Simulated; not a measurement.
# Charge state 0 of H_i (6-fold void) in BaLiF3 (Pm-3m), part 2 of 2

Wanted: the geometry of H_i (6-fold void) at charge 0 in BaLiF3 (Pm-3m), and the states that it brings. We take a cell of 80 host atoms with 1 H put in.

Plane-wave PAW DFT, PBEsol; relaxation and single points of a defect supercell.

So far: Starting point; Geometry, PBEsol.

## (3) Levels and charges at this geometry

Level of this step: plane-wave PAW DFT, PBEsol; single point of a neutral defect supercell on the structure relaxed with PBEsol.

Defect states can disperse in a cell of this size, so the energy is taken again at a 2×2×2 shifted mesh, on the relaxed structure. This run also reports how far each state near the gap is spread, and the spin density at the nuclei.

The sampling is now a 2×2×2 shifted mesh.

q0_M1.point/input.yaml

```yaml
crystal:
  checkpoint: "../q0_M1.relax.run"
  host: checkpoint
basis:
  ecutwfc: 420
  xc_grid: 2
hamiltonian:
  xc: pbesol
kpoints:
  mp_grid: { grid: [2, 2, 2], shift: [0.5, 0.5, 0.5] }
magnetization:
  spin_polarized: true
  initial_magnetization: 1
  spin_locking: { lock_magnetization: hard }
scf:
  occupations: { method: fermi_dirac, width: 0.01 }
  max_iter: 60
output:
  forces: true
  eigenvalues: true
  charged_corrections:
    epsilon: 2.69
    static_epsilon: 15.66
    defect_position: [0.625, 0.375, 0.625]
  eigenstates: { localisation: true }
  populations: true
  efg: {}
checkpoint:
  read: "../q0_M1.relax.run"
  write: "../q0_M1.point.run"
  compress: false
  write_wavefunctions: false
  write_every: 100000
```

The run is started by

```
dft run input.yaml --threads 4 --pin off --max-ram 6594MiB --backend cpu --events-out ev --progress --plain --runs-dir out
```

Numbers of over 12 decimals in the logs are rounded to 6 here.

The log of the run:

```text
[...]
crystal.checkpoint: the structure is that of <dir>, a `relax` run, at its step 10: its result, under pbesol at a charge of 0 e; 81 atoms read, 0 with a starting moment; crystal.structure_sha256 for this input is
Ba: output.efg is read without spin–orbit coupling, which moves field gradients at and beside such atoms by some per cent and up to a factor of two; PAW files take it under magnetization.noncollinear and magnetization.spin_orbit
[...]
Crystal: 81 atoms, lattice volume = 992.541 Å³
Basis set: ecut = 420 eV, 19579 PW (Γ), exchange–correlation on 150×150×150 points (8 copies of the dense FFT grid, shifted against one another)
Bands: 354, of which v1, the nominal top of the filled ones, is band 273 counted from 1 (272 counted from 0)
Symmetry: 1 space group operations
[...]
k-points: 4 of 8 (time reversal used)
[...]
Starting moments: Σ|m| = 1 μB on 81 of 81 sites; this step starts from the density that it was given
[...]
SCF iter   8: F=-135631.047399 eV  HF=-135631.047399 eV  |F-HF|=4.60e-9  |Δ(HF+E_count)|=   1.43e-8  Δρ=5.09e-7 (↑4.66e-7 ↓5.09e-7)  dr2=5.95e-9  dr2_m=1.99e-11  M=1.000 μB ∫|m|=1.038 μB  ethr=1.42e-11  ⟨swp⟩=1.0  Hψ=7466  notcnv=0
SCF 1 converged in 8 iterations: F = -135631.047399 eV  dr2 = 5.95e-9
[...]
SCF converged after 8 iterations
Stability checked in part: among states of this total moment the steps that led to this state did not find it unstable. No probe was made; neither looks for a lower state of another moment (fixed_total_moment; see scf.lower_state_search)
an eigenvalue changed by more than its tolerance at an iteration that met the thresholds in force, so the SCF went on 1 time: the last check found none over its tolerance
Magnetization: 1.0000 μB (273.0000 up, 272.0000 down)
Absolute magnetization: 1.0391 μB (∫|ρ↑−ρ↓|, with the PAW one-centre terms)
[...]
Per-site moments (μB) at R_I (Å): [(8.46215362067233e-5, 1.141196), (3.92791785355653e-5, 1.124545), (3.3437424501980214e-6, 0.802763), [... 78 left out ...]
Free energy (F): -135631.047399 eV
[...]
Internal energy: -135631.047399 eV  (E = F + TS)
E sigma→0 (E₀):  -135631.047399 eV
Fermi energy:    9.015281 (↑ 9.956945, ↓ 7.530770) eV
[...]
--- Forces (eV/Å), atoms counted from 1 ---
  atom   1  Ba     0.00240992    -0.00384154    -0.00117837
  atom   2  Ba     0.00199846    -0.00110785    -0.00103282
  [... 11 atoms left out ...]
  atom  14  Li    -0.00327927     0.00018510     0.00129695
  [... 29 atoms left out ...]
  atom  44  Li     0.00478693     0.00009848    -0.00689712
  [... 7 atoms left out ...]
  atom  52  Ba    -0.02786933    -0.04066722    -0.00292730
  [... 2 atoms left out ...]
  atom  55  F      0.00846655     0.00017496    -0.01002775
  [... 2 atoms left out ...]
  atom  58  F     -0.04006794    -0.00002745     0.00299708
  [... 12 atoms left out ...]
  atom  71  Ba    -0.02744864     0.04114248    -0.00293149
  [... 1 atom left out ...]
  atom  73  Li    -0.00170810    -0.00013378    -0.00026377
  [... 2 atoms left out ...]
  atom  76  F      0.00774914    -0.00031371     0.01442189
  atom  77  F      0.01221425    -0.00013246     0.00095020
  [... 3 atoms left out ...]
  atom  81  H      0.04824962    -0.00012175     0.00367864
  max |Σ_I F_I| component: 2.19e-5 eV/Å
--- PAW observables at the nuclei: V_zz in 10²¹ V/m², potentials from the cell's mean, atoms counted from 1 ---
  [... 26 lines on atoms farther from the defect left out ...]
  atom  14  Li V_zz =    +0.024081   η = 0.8022   by run symmetry: allowed
            electrostatic potential = -172.745408 V   contact ρ = 92.996223 e/Å³   contact ρ_s (e/Å³): all electrons +0.000046, valence +0.000045
  [... 58 lines on atoms farther from the defect left out ...]
  atom  44  Li V_zz =    +0.047476   η = 0.3507   by run symmetry: allowed
[...]
atom  52  Ba V_zz =    +1.038142   η = 0.9673   by run symmetry: allowed
[...]
atom  55  F  V_zz =    -0.805959   η = 0.6573   by run symmetry: allowed
[...]
atom  58  F  V_zz =    +5.277398   η = 0.1260   by run symmetry: allowed
[...]
atom  71  Ba V_zz =    +1.038143   η = 0.9699   by run symmetry: allowed
[...]
atom  73  Li V_zz =    +0.024523   η = 0.5727   by run symmetry: allowed
[...]
atom  76  F  V_zz =    -0.763740   η = 0.2710   by run symmetry: allowed
[...]
atom  77  F  V_zz =    -0.772291   η = 0.6248   by run symmetry: allowed
[...]
atom  81  H  V_zz =    +0.522600   η = 0.2233   by run symmetry: allowed
[...]
--- Band table (eV; the first three rows and the last of 8) ---
[...]
[... further k-points left out ...]
--- Löwdin populations: 81 sites ---
  site symbol       q [e]    m [muB]
     0     Ba      8.1571     0.0003
     1     Ba      8.1539     0.0000
  [... 11 atoms left out ...]
    13     Li      2.3043     0.0002
  [... 29 atoms left out ...]
    43     Li      2.3001     0.0005
  [... 7 atoms left out ...]
    51     Ba      8.1434     0.0236
  [... 2 atoms left out ...]
    54      F      7.7300     0.0303
  [... 2 atoms left out ...]
    57      F      7.6492     0.1344
  [... 12 atoms left out ...]
    70     Ba      8.1434     0.0236
  [... 1 atom left out ...]
    72     Li      2.3044     0.0001
  [... 2 atoms left out ...]
    75      F      7.7359     0.0211
    76      F      7.7456     0.0025
  [... 3 atoms left out ...]
    80      H      1.1175     0.6750
  spilling = 0.008910 (of n_electrons = 545.000000)
```

Wall time 2.5 min (4 threads of Intel Xeon Platinum 8488C (Sapphire Rapids), shared host); peak memory 4.7 GiB.

In the SCF lines HF is the Harris–Foulkes energy and dr2 the Hartree energy of the density residual, in eV; the loop may stop once dr2 is under the threshold and the program's other checks hold. Hψ counts applications of the Hamiltonian.

Under PBEsol at a 2×2×2 shifted mesh the largest force component on this structure is 0.05 eV/Å.

States next to the filling edge at the first k-point, on the run's own zero (eigenstates.tsv). The participation number counts the atoms that a state is spread over, of 81; bands count from 0.

| spin | band | energy (eV) | occupation | participation | largest share on | share |
| --- | --- | --- | --- | --- | --- | --- |
| down | 266 | 4.935 | 1.00 | 35.3 | F76 | 0.07 |
| down | 267 | 4.951 | 1.00 | 32.4 | F56 | 0.08 |
| down | 268 | 4.967 | 1.00 | 34.8 | F76 | 0.06 |
| down | 269 | 4.984 | 1.00 | 18.9 | F76 | 0.11 |
| down | 270 | 5.047 | 1.00 | 46.5 | F55 | 0.04 |
| down | 271 | 5.054 | 1.00 | 38.1 | F5 | 0.07 |
| down | 272 | 10.000 | 0.00 | 3.2 | H81 | 0.53 |
| down | 273 | 11.886 | 0.00 | 44.4 | Ba61 | 0.04 |
| down | 274 | 12.059 | 0.00 | 43.9 | Ba1 | 0.04 |
| down | 275 | 13.081 | 0.00 | 39.3 | Ba22 | 0.05 |
| down | 276 | 13.097 | 0.00 | 38.9 | Ba22 | 0.06 |
| up | 267 | 4.945 | 1.00 | 33.2 | F56 | 0.07 |
| up | 268 | 4.956 | 1.00 | 37.3 | F76 | 0.06 |
| up | 269 | 4.972 | 1.00 | 28.4 | F76 | 0.09 |
| up | 270 | 5.041 | 1.00 | 48.5 | F5 | 0.03 |
| up | 271 | 5.045 | 1.00 | 45.5 | F76 | 0.04 |
| up | 272 | 7.984 | 1.00 | 3.1 | H81 | 0.52 |
| up | 273 | 11.883 | 0.00 | 44.5 | Ba61 | 0.04 |
| up | 274 | 12.010 | 0.00 | 43.5 | Ba1 | 0.05 |
| up | 275 | 13.070 | 0.00 | 37.1 | Ba22 | 0.07 |
| up | 276 | 13.085 | 0.00 | 40.0 | Ba21 | 0.05 |
| up | 277 | 13.192 | 0.00 | 42.4 | Ba52 | 0.05 |

Under PBEsol at the first k-point of a 2×2×2 shifted mesh, the highest filled state is spin up, spread over 3 of 81 atoms, and the lowest empty one, 2.02 eV above it, is spin down, spread over 3 of 81 atoms.

Löwdin populations of the atoms near the centre, and their excess over far atoms of the same element, which can also hold differences between inequivalent host sites (the log counts sites from 0):

```
atom  distance from the centre (Å)  electrons  excess
 H81                          0.79      1.117       -
 F77                          1.99      7.746  -0.001
 F76                          2.04      7.736  -0.011
 F55                          2.09      7.730  -0.017
Ba71                          2.14      8.143  -0.011
Ba52                          2.14      8.143  -0.011
 F58                          2.35      7.649  -0.097
Li73                          2.77      2.304  -0.002
```

The largest moments in the atoms' spheres: H81 0.39, F58 0.13, F55 0.03, Ba52 0.03, Ba71 0.03, F76 0.02 μB.

Isotropic hyperfine couplings from the contact spin densities (Fermi contact term with core polarisation, no dipolar part), the largest:

```
atom  isotope  distance from the centre (Å)  contact spin density (e/Å³)  A (MHz)
 H81       1H                          0.79                         1.73   1145.6
 F58      19F                          2.35                         1.67   1038.2
 F55      19F                          2.09                        0.344    214.6
Ba52    137Ba                          2.14                         2.09    154.9
Ba71    137Ba                          2.14                         2.09    154.7
 F76      19F                          2.04                        0.223    138.9
 F38      19F                          4.46                       0.0359     22.4
 F48      19F                          4.46                       0.0359     22.4
 F77      19F                          1.99                       0.0145      9.0
Ba11    137Ba                          4.46                        0.105      7.8
```

## (4) Results

```yaml
charge: 0
total_moment: 1.00 μB, locked in the input
energy_gained_in_the_first_finished_relaxation_of_this_state_as_set_up: 0.96 eV, from the start as set up
largest_displacement_from_the_places_given_at_the_start: 0.79 Å
neighbours_of_h81: F 1.56, F 2.16, F 2.26, Li 2.28, Ba 2.32, Ba 2.32 Å
highest_filled_state_at_the_first_k_point: spin up, spread over 3 of 81 atoms
lowest_empty_state_at_the_first_k_point: 2.02 eV above it, spin down, spread over 3 of 81 atoms
largest_moment_in_an_atom_s_sphere: 0.39 μB on H81
largest_contact_hyperfine_coupling: 1146 MHz (1H, H81)
```

What this shows: At charge 0 the cell relaxes by 0.96 eV from its start (a figure that depends in part on that start) in its first finished relaxation; after the last one (PBEsol) atoms stand up to 0.79 Å from the places given at the start; at the first k-point the highest filled state is spread over 3 of 81 atoms and the lowest empty one lies 2.02 eV above it. place-levels (PBEsol) holds charge 0 at 1 μB, and puts (+1/0) at 5.72 eV (no change of the lowest state) and (0/−1) at 4.28 eV (no change of the lowest state) above the valence top, with a gap of 6.62 eV. The energy fell by 0.963 eV from the randomly displaced start; against the sites as typed, H81 ends farthest off, by 0.79 Å, once the mean shift is taken out. H81 ends 0.79 Å from where it was put, so the defect's name tells the start alone. Keep in mind: PBEsol makes the gap too small and tends to spread out bound carriers; spin–orbit coupling, which can matter with heavy atoms, is left out.

[Logs are printed without paths, hosts, clocks, repeated set-up lines and the standing remarks that a program may print on its own settings, such as how far it seeks lower states.]

[Hosts, paths, dates, database ids (printed as entryN), source tags and the programs' standing remarks are cut or masked in the printed files.]

[A defect's name tells the site on which it was built; relaxed atoms can leave that site.]

[For some hosts the program warned that the k-mesh of the response run may be too coarse for force constants and the static dielectric constant; such warnings are not shown here.]
